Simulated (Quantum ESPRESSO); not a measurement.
# MgS (Niningerite): phonons by level of theory, part 2 of 3

Wanted: the same phonon run on MgS (Niningerite) at several levels.

Quantum ESPRESSO 7.5; DFT LDA, scalar-relativistic, plane waves, PseudoDojo norm-conserving pseudopotentials.

So far. Step 2 (A probe with smearing): A gap of 2.6 eV opens on this mesh, so the crystal is taken as an insulator; the start stands at -3.1 GPa. Step 4 (Ground state): The cell stands at -0.015 GPa, close enough for phonons.

## 5. Zone-centre response

At q = 0 one unit cell holds all displacements; symmetry groups them into irreducible representations that are solved one by one. The response to a field gives ε∞ and the Born charges, which polar modes need.

ph.in

```
phonons
&inputph
   prefix = 'x'
   outdir = './tmp'
   fildyn = 'g.dyn'
   tr2_ph = 1.0d-18
   epsil = .true.
/
0.000000000000 0.000000000000 0.000000000000
```

Started as:

```console
> OMP_NUM_THREADS=1 mpirun -n 4 ph.x -nk 4 -in ph.in > ph.out
```

The program printed:

```text
[banners, grids, parts of the stress and lines that vanish by symmetry left out]
[banner, memory and clock lines left out]
Program PHONON v.7.5

     ./tmp/x.save/

     IMPORTANT: XC functional enforced from input :
     Exchange-correlation= PW
                           (   1   4   0   0   0   0   0)
     Any further DFT definition will be discarded
     Please, verify this is what you really want

     G-vector sticks info

     Reading collected, re-writing distributed wavefunctions in ./tmp/

     Number and degeneracy of irreps per q-point
       N         xq(1)         xq(2)         xq(3)   N irreps
       1   0.000000000   0.000000000   0.000000000       2
        3   3

     Calculation of q =    0.0000000   0.0000000   0.0000000

     phonons

     bravais-lattice index     =            0
     lattice parameter (alat)  =       6.8581  a.u.
     unit-cell volume          =     228.0874 (a.u.)^3
     number of atoms/cell      =            2
     number of atomic types    =            2
     kinetic-energy cut-off    =      84.0000  Ry
     charge density cut-off    =     336.0000  Ry
     convergence threshold     =      1.0E-18
     beta                      =       0.7000
     number of iterations used =            4
     Exchange-correlation= PW
                           (   1   4   0   0   0   0   0)

     celldm(1)=    6.85813  celldm(2)=    0.00000  celldm(3)=    0.00000
     celldm(4)=    0.00000  celldm(5)=    0.00000  celldm(6)=    0.00000

     crystal axes: (cart. coord. in units of alat)
               a(1) = (  0.0000  0.7071  0.7071 )
               a(2) = (  0.7071  0.0000  0.7071 )
               a(3) = (  0.7071  0.7071  0.0000 )

     reciprocal axes: (cart. coord. in units 2 pi/alat)
               b(1) = ( -0.7071  0.7071  0.7071 )
               b(2) = (  0.7071 -0.7071  0.7071 )
               b(3) = (  0.7071  0.7071 -0.7071 )

     Atoms inside the unit cell:

     Cartesian axes

     site n.  atom      mass           positions (alat units)
        1  Mg     24.3050   tau(    1) = (    0.00000    0.00000    0.00000  )
        2  S      32.0600   tau(    2) = (    0.70711    0.70711    0.70711  )

     Computing dynamical matrix for
                    q = (   0.0000000   0.0000000   0.0000000 )

     49 Sym.Ops. (with q -> -q+G )

     G cutoff =  400.3045  (  23589 G-vectors)     FFT grid: ( 45, 45, 45)
     number of k points=    16
                       cart. coord. in units 2pi/alat
        k(    1) = (   0.0000000   0.0000000   0.0000000), wk =   0.0092593
        k(    2) = (   0.1178511   0.1178511  -0.1178511), wk =   0.0740741
        k(    3) = (   0.2357023   0.2357023  -0.2357023), wk =   0.0740741
        [... further k-points left out ...]

     PseudoPot. # 1 for Mg read from file:
     ./pseudo/Mg.upf
     Pseudo is Norm-conserving, Zval = 10.0
     Using radial grid of 1510 points,  4 beta functions with:
                l(1) =   0
                l(2) =   0
                l(3) =   1
                l(4) =   1

     PseudoPot. # 2 for S  read from file:
     ./pseudo/S.upf
     Pseudo is Norm-conserving + core correction, Zval =  6.0
     Using radial grid of 1132 points,  6 beta functions with:
                l(1) =   0
                l(2) =   0
                l(3) =   1
                l(4) =   1
                l(5) =   2
                l(6) =   2

     Mode symmetry, O_h (m-3m)  point group:

     Electric field:
     Dielectric constant
     Born effective charges as d Force / d E

     Atomic displacements:
     There are    2 irreducible representations

     Representation     1      3 modes -  To be done

     Representation     2      3 modes -  To be done

     Alpha used in Ewald sum =   2.8000

     Electric Fields Calculation

      iter #   1   av.it.:   6.8
      thresh= 1.000E-02 alpha_mix =  0.700 |ddv_scf|^2 =  1.791E-07

      iter #   2   av.it.:  12.2
      thresh= 4.232E-05 alpha_mix =  0.700 |ddv_scf|^2 =  2.163E-08

      iter #   3   av.it.:  12.0
      thresh= 1.471E-05 alpha_mix =  0.700 |ddv_scf|^2 =  7.945E-11

      iter #   4   av.it.:  12.4
      thresh= 8.913E-07 alpha_mix =  0.700 |ddv_scf|^2 =  6.143E-13

      iter #   5   av.it.:  12.2
      thresh= 7.838E-08 alpha_mix =  0.700 |ddv_scf|^2 =  1.492E-14

      iter #   6   av.it.:  12.4
      thresh= 1.222E-08 alpha_mix =  0.700 |ddv_scf|^2 =  2.207E-17

      iter #   7   av.it.:  13.1
      thresh= 4.698E-10 alpha_mix =  0.700 |ddv_scf|^2 =  2.671E-19

     End of electric fields calculation

          Dielectric constant in cartesian axis

          (       5.855341751      -0.000000000      -0.000000000 )
          (      -0.000000000       5.855341751      -0.000000000 )
          (      -0.000000000      -0.000000000       5.855341751 )

          Effective charges (d Force / dE) in cartesian axis without acoustic sum rule applied (asr)

           atom    1  Mg    Mean Z*:        2.30051
      Ex  (        2.30051        0.00000       -0.00000 )
      Ey  (        0.00000        2.30051       -0.00000 )
      Ez  (       -0.00000       -0.00000        2.30051 )
           atom    2  S     Mean Z*:       -2.38301
      Ex  (       -2.38301        0.00000        0.00000 )
      Ey  (        0.00000       -2.38301        0.00000 )
      Ez  (        0.00000        0.00000       -2.38301 )

          Effective charges Sum: Mean:       -0.08250
             -0.08250        0.00000        0.00000
              0.00000       -0.08250        0.00000
              0.00000       -0.00000       -0.08250

          Effective charges (d Force / dE) in cartesian axis with asr applied:
           atom    1  Mg    Mean Z*:        2.34176
      E*x (        2.34176        0.00000       -0.00000 )
      E*y (        0.00000        2.34176       -0.00000 )
      E*z (       -0.00000       -0.00000        2.34176 )
           atom    2  S     Mean Z*:       -2.34176
      E*x (       -2.34176       -0.00000        0.00000 )
      E*y (       -0.00000       -2.34176        0.00000 )
      E*z (        0.00000        0.00000       -2.34176 )

     Representation #   1 modes #   1   2   3

     Self-consistent Calculation

      iter #   1   av.it.:   6.6
      thresh= 1.000E-02 alpha_mix =  0.700 |ddv_scf|^2 =  1.191E-07

      iter #   2   av.it.:  12.4
      thresh= 3.451E-05 alpha_mix =  0.700 |ddv_scf|^2 =  1.280E-08

      iter #   3   av.it.:  12.3
      thresh= 1.131E-05 alpha_mix =  0.700 |ddv_scf|^2 =  1.365E-10

      iter #   4   av.it.:  12.1
      thresh= 1.168E-06 alpha_mix =  0.700 |ddv_scf|^2 =  2.698E-13

      iter #   5   av.it.:  12.8
      thresh= 5.194E-08 alpha_mix =  0.700 |ddv_scf|^2 =  6.591E-15

      iter #   6   av.it.:  12.8
      thresh= 8.119E-09 alpha_mix =  0.700 |ddv_scf|^2 =  1.371E-17

      iter #   7   av.it.:  13.0
      thresh= 3.703E-10 alpha_mix =  0.700 |ddv_scf|^2 =  2.148E-19

     End of self-consistent calculation

     Convergence has been achieved

     Representation #   2 modes #   4   5   6

     Self-consistent Calculation

      iter #   1   av.it.:   8.8
      thresh= 1.000E-02 alpha_mix =  0.700 |ddv_scf|^2 =  1.679E-06

      iter #   2   av.it.:  13.1
      thresh= 1.296E-04 alpha_mix =  0.700 |ddv_scf|^2 =  3.439E-08

      iter #   3   av.it.:  12.9
      thresh= 1.854E-05 alpha_mix =  0.700 |ddv_scf|^2 =  2.793E-09

      iter #   4   av.it.:  12.8
      thresh= 5.285E-06 alpha_mix =  0.700 |ddv_scf|^2 =  1.719E-11

      iter #   5   av.it.:  13.0
      thresh= 4.146E-07 alpha_mix =  0.700 |ddv_scf|^2 =  8.818E-14

      iter #   6   av.it.:  13.1
      thresh= 2.969E-08 alpha_mix =  0.700 |ddv_scf|^2 =  1.794E-16

      iter #   7   av.it.:  13.2
      thresh= 1.339E-09 alpha_mix =  0.700 |ddv_scf|^2 =  1.032E-17

      iter #   8   av.it.:  13.6
      thresh= 3.213E-10 alpha_mix =  0.700 |ddv_scf|^2 =  3.449E-21

     End of self-consistent calculation

     Convergence has been achieved

     Number of q in the star =    1
     List of q in the star:
          1   0.000000000   0.000000000   0.000000000

          Dielectric constant in cartesian axis

          (       5.855341751      -0.000000000      -0.000000000 )
          (      -0.000000000       5.855341751      -0.000000000 )
          (      -0.000000000      -0.000000000       5.855341751 )

          Effective charges (d Force / dE) in cartesian axis without acoustic sum rule applied (asr)

           atom    1  Mg    Mean Z*:        2.30051
      Ex  (        2.30051        0.00000       -0.00000 )
      Ey  (        0.00000        2.30051       -0.00000 )
      Ez  (       -0.00000       -0.00000        2.30051 )
           atom    2  S     Mean Z*:       -2.38301
      Ex  (       -2.38301        0.00000        0.00000 )
      Ey  (        0.00000       -2.38301        0.00000 )
      Ez  (        0.00000        0.00000       -2.38301 )

          Effective charges Sum: Mean:       -0.08250
             -0.08250        0.00000        0.00000
              0.00000       -0.08250        0.00000
              0.00000       -0.00000       -0.08250

          Effective charges (d Force / dE) in cartesian axis with asr applied:
           atom    1  Mg    Mean Z*:        2.34176
      E*x (        2.34176        0.00000       -0.00000 )
      E*y (        0.00000        2.34176       -0.00000 )
      E*z (       -0.00000       -0.00000        2.34176 )
           atom    2  S     Mean Z*:       -2.34176
      E*x (       -2.34176       -0.00000        0.00000 )
      E*y (       -0.00000       -2.34176        0.00000 )
      E*z (        0.00000        0.00000       -2.34176 )

     Diagonalizing the dynamical matrix

     q = (    0.000000000   0.000000000   0.000000000 )

 **************************************************************************
     freq (    1) =       0.080030 [THz] =       2.669510 [cm-1]
     freq (    2) =       0.080030 [THz] =       2.669510 [cm-1]
     freq (    3) =       0.080030 [THz] =       2.669510 [cm-1]
     freq (    4) =       7.524222 [THz] =     250.981037 [cm-1]
     freq (    5) =       7.524222 [THz] =     250.981037 [cm-1]
     freq (    6) =       7.524222 [THz] =     250.981037 [cm-1]
 **************************************************************************

     Mode symmetry, O_h (m-3m)  point group:

     freq (   1-   3) =          2.7  [cm-1]   --> T_1u G_15  G_4- I
     freq (   4-   6) =        251.0  [cm-1]   --> T_1u G_15  G_4- I
```

Wall time 1.8 min (4 MPI ranks of Intel Xeon at 2.70GHz, shared host).

This step gave:

```yaml
miss_of_the_charge_sum_rule: 0.08250 e
largest_acoustic_frequency_at_the_zone_centre_before_the_sum_rule: 2.67 cm⁻¹
highest_optical_zone_centre_mode_no_lo_to_term: 251.0 cm⁻¹
lowest_optical_zone_centre_mode: 251.0 cm⁻¹
mean_high_frequency_dielectric_constant: 5.855
largest_born_charge_in_size_third_of_the_trace: 2.383 e
```

Born charge (rows field, columns displacement), before the sum rule (e), principal values of the symmetric part by kind of site:

| atom | atoms with these values | low | middle | high | mean |
| --- | --- | --- | --- | --- | --- |
| Mg1 | 1 | 2.30 | 2.30 | 2.30 | 2.30 |
| S2 | 1 | -2.38 | -2.38 | -2.38 | -2.38 |

In full for S2:

```
-2.38  0.00  0.00
 0.00 -2.38  0.00
 0.00  0.00 -2.38
```

High-frequency dielectric tensor:

```
5.86 0.00 0.00
0.00 5.86 0.00
0.00 0.00 5.86
```

The acoustic modes at Γ come out as far as 2.7 cm⁻¹ from zero, where they should vanish, a small numerical error; the Born charges miss their sum rule by 0.083 e, too much: mesh or cutoff is short for the field response.

## 6. Zone-centre analysis

A rigid shift of the crystal must cost nothing, but grids and finite bases break this; the acoustic sum rule is imposed before the matrix is diagonalised again. With Born charges the intensities follow, and the static dielectric tensor.

dynmat.in

```
&input
   fildyn = 'g.dyn'
   asr = 'simple'
   fileig = 'dynmat.eig'
   lperm = .true.
/
```

Started as:

```console
> dynmat.x -in dynmat.in > dynmat.out
```

The program printed:

```text
[banner, memory and clock lines left out]
Program DYNMAT v.7.5

     Reading Dynamical Matrix from file g.dyn
     ...Force constants read
     ...epsilon and Z* read
     A direction for q was not specified:TO-LO splitting will be absent

     Polarizability (A^3 units)
     multiply by 0.381906 for Clausius-Mossotti correction
        13.059144   -0.000000   -0.000000
        -0.000000   13.059144   -0.000000
        -0.000000   -0.000000   13.059144

     IR activities are in (D/A)^2/amu units

# mode   [cm-1]    [THz]      IR
    1      0.00    0.0000    0.0000
    2      0.00    0.0000    0.0000
    3      0.00    0.0000    0.0000
    4    250.96    7.5236    9.1517
    5    250.96    7.5236    9.1517
    6    250.96    7.5236    9.1517

Electronic dielectric permittivity tensor (relative, adimensional)
         5.855342   -0.000000   -0.000000
        -0.000000    5.855342   -0.000000
        -0.000000   -0.000000    5.855342

 ... with zone-center polar mode contributions
        15.024784    0.000000    0.000000
         0.000000   15.024784    0.000000
         0.000000    0.000000   15.024784
```

The job ended after 0.68 s (1 thread).

Numbers from this step:

```yaml
mean_static_dielectric_constant: 15.02
```

Unit eigenvectors of the mass-weighted matrix after the sum rule; no LO-TO term. The modes at Γ (shares of kinetic energy by element, %):

| mode | frequency (cm⁻¹) | symmetry | Mg % | S % |
| --- | --- | --- | --- | --- |
| 1 | 0.0 | acoustic | 43 | 57 |
| 2 | 0.0 | acoustic | 43 | 57 |
| 3 | 0.0 | acoustic | 43 | 57 |
| 4 | 251.0 | T1u | 57 | 43 |
| 5 | 251.0 | T1u | 57 | 43 |
| 6 | 251.0 | T1u | 57 | 43 |

Displacements in mode 4 (251.0 cm⁻¹), the largest set to 1:
```
Mg1  0.00  0.00  1.00
S2   0.00  0.00 -0.76
```

Degenerate modes summed, no LO-TO term. Lines of the infrared spectrum (strongest = 100):

| position (cm⁻¹) | lines merged | label | IR intensity, relative |
| --- | --- | --- | --- |
| 251 | 3 | T1u | 100 |

Static dielectric tensor (ions relaxed, fixed cell):

```
15.02  0.00  0.00
 0.00 15.02  0.00
 0.00  0.00 15.02
```

The rule moves no optical mode by more than 0.1 cm⁻¹.

## 7. Modes along a direction of q (1 0 0)

A longitudinal polar mode sets up a macroscopic field that stiffens it; the term hangs on the direction from which q goes to zero.

dynmat.in

```
&input
   fildyn = 'g.dyn'
   asr = 'simple'
   fileig = 'dynmat.eig'
   q(1) = 1.0
   q(2) = 0.0
   q(3) = 0.0
/
```

Started as:

```console
> dynmat.x -in dynmat.in > dynmat.out
```

The program printed:

```text
[banner, memory and clock lines left out]
Program DYNMAT v.7.5

     Reading Dynamical Matrix from file g.dyn
     ...Force constants read
     ...epsilon and Z* read

     Polarizability (A^3 units)
     multiply by 0.381906 for Clausius-Mossotti correction
        13.059144   -0.000000   -0.000000
        -0.000000   13.059144   -0.000000
        -0.000000   -0.000000   13.059144

     IR activities are in (D/A)^2/amu units

# mode   [cm-1]    [THz]      IR
    1     -0.00   -0.0000    0.0000
    2     -0.00   -0.0000    0.0000
    3      0.00    0.0000    0.0000
    4    250.96    7.5236    9.1517
    5    250.96    7.5236    9.1517
    6    402.01   12.0518    9.1517
```

Elapsed: 0.77 s, on 1 thread.

Read from the output:

| Property | Result |
| --- | --- |
| highest mode moved by the LO-TO term | 402.0 cm⁻¹ |

Zone-centre frequencies as printed; negative means imaginary. Modes:

| mode | frequency (cm⁻¹) |
| --- | --- |
| 1 | 0 |
| 2 | 0 |
| 3 | 0 |
| 4 | 251 |
| 5 | 251 |
| 6 | 402 |

The field moves one mode, from 251 to 402 cm⁻¹; the others stay.

## 8. Relaxing the cell and atoms, PBEsol, PseudoDojo NC

Each level has its own equilibrium cell, and frequencies belong to that cell.

The potential files change with the level, under the same file names as before.

This step: DFT PBEsol, scalar-relativistic, plane waves, PseudoDojo norm-conserving pseudopotentials (Quantum ESPRESSO 7.5).

relax.in

```
&control
   calculation = 'vc-relax'
   prefix = 'x'
   outdir = './tmp'
   pseudo_dir = './pseudo'
   tprnfor = .true.
   tstress = .true.
   forc_conv_thr = 2.0d-05
   etot_conv_thr = 1.0d-07
   nstep = 40
/
&system
   ibrav = 0
   nat = 2
   ntyp = 2
   ecutwfc = 101
   occupations = 'fixed'
   nbnd = 10
/
&electrons
   conv_thr = 1.0d-11
   mixing_beta = 0.7
   electron_maxstep = 100
/
&ions
/
&cell
   press_conv_thr = 0.2
/
ATOMIC_SPECIES
 Mg     24.3050  Mg.upf
 S      32.0600  S.upf
CELL_PARAMETERS angstrom
     0.000000000    2.566206456    2.566206456
     2.566206456    0.000000000    2.566206456
     2.566206456    2.566206456    0.000000000
ATOMIC_POSITIONS crystal
 Mg     0.000000000   0.000000000   0.000000000
 S      0.500000000   0.500000000   0.500000000
K_POINTS automatic
 6 6 6 0 0 0
```

Started as:

```console
> OMP_NUM_THREADS=1 mpirun -n 4 pw.x -nk 4 -in relax.in > relax.out
```

The program printed:

```text
[banners, grids, parts of the stress and lines that vanish by symmetry left out]
[banner, memory and clock lines left out]
Program PWSCF v.7.5

[...]
kinetic-energy cutoff     =     101.0000  Ry
     charge density cutoff     =     404.0000  Ry
     scf convergence threshold =      1.0E-11
[...]
energy convergence thresh.=      1.0E-07
     force convergence thresh. =      2.0E-05
     press convergence thresh. =      2.0E-01
     Exchange-correlation= PBESOL
                           (   1   4  10   8   0   0   0)
[...]
48 Sym. Ops., with inversion, found
[...]
number of k points=    16
[...]
End of self-consistent calculation
[...]
highest occupied, lowest unoccupied level (ev):     6.7996    9.5819
!    total energy              =    -140.86191258 Ry
[...]
convergence has been achieved in  10 iterations
[...]
kinetic-energy cutoff     =     101.0000  Ry
     charge density cutoff     =     404.0000  Ry
     scf convergence threshold =      1.0E-13
[...]
press convergence thresh. =      2.0E-01
     Exchange-correlation= PBESOL
                           (   1   4  10   8   0   0   0)
[...]
48 Sym. Ops., with inversion, found
[...]
number of k points=    16
[...]
End of self-consistent calculation
[...]
highest occupied, lowest unoccupied level (ev):     6.4440    9.1668
!    total energy              =    -140.86248971 Ry
[...]
convergence has been achieved in  10 iterations
[...]
atom    1 type  1   force =     0.00000000    0.00000000   -0.00000000
     atom    2 type  2   force =     0.00000000    0.00000000   -0.00000000
     Total force =     0.000000     Total SCF correction =     0.000000
[...]
total   stress  (Ry/bohr**3)                   (kbar)     P=        0.06
[...]
XML data file, charge density, pseudopotentials, collected wavefunctions
```

It took 28 s on 4 MPI ranks; 1.8 min of CPU time.

Relaxation path:

| step | energy less that of the first step (eV) | largest force (eV/Å) | pressure (GPa) | volume (Å³) |
| --- | --- | --- | --- | --- |
| 1 | 0.0000 | 0.0000 | 2.49 | 33.80 |
| 2 | -0.0052 | 0.0000 | 1.40 | 34.23 |
| 3 | -0.0077 | 0.0000 | 0.27 | 34.71 |
| 4 | -0.0078 | 0.0000 | 0.01 | 34.83 |
| 5 | -0.0078 | 0.0000 | 0.00 | 34.83 |
| 6 | -0.0079 | 0.0000 | 0.01 | 34.83 |

| conventional cell, symmetrised | before | after | change |
| --- | --- | --- | --- |
| a (Å) | 5.132 | 5.184 | +1.0 % |
| b (Å) | 5.132 | 5.184 | +1.0 % |
| c (Å) | 5.132 | 5.184 | +1.0 % |
| volume (Å³/atom) | 16.90 | 17.41 | +3.0 % |

The relaxed structure:

```xyz
2
Lattice="0.0000 2.5920 2.5920 2.5920 0.0000 2.5920 2.5920 2.5920 0.0000" Properties=species:S:1:pos:R:3 pbc="T T T"
Mg    0.0000    0.0000    0.0000
S     2.5920    2.5920    2.5920
```

Read from the output:

```yaml
volume_per_atom: 17.41 Å³
pressure: 0.006000 GPa
gap_on_the_k_mesh: 2.723 eV
```

The volume changes by +3.0 % from the cell with which this run began.

(Part 2 of 3 ends here.)

[Host names and launcher messages were left out of these logs when they were recorded.]

[Logs are printed without paths, hosts, clocks, repeated set-up lines and the standing remarks that a program may print on its own settings, such as how far it seeks lower states.]

[Hosts, paths, dates, database ids (printed as entryN), source tags and the programs' standing remarks are cut or masked in the printed files.]
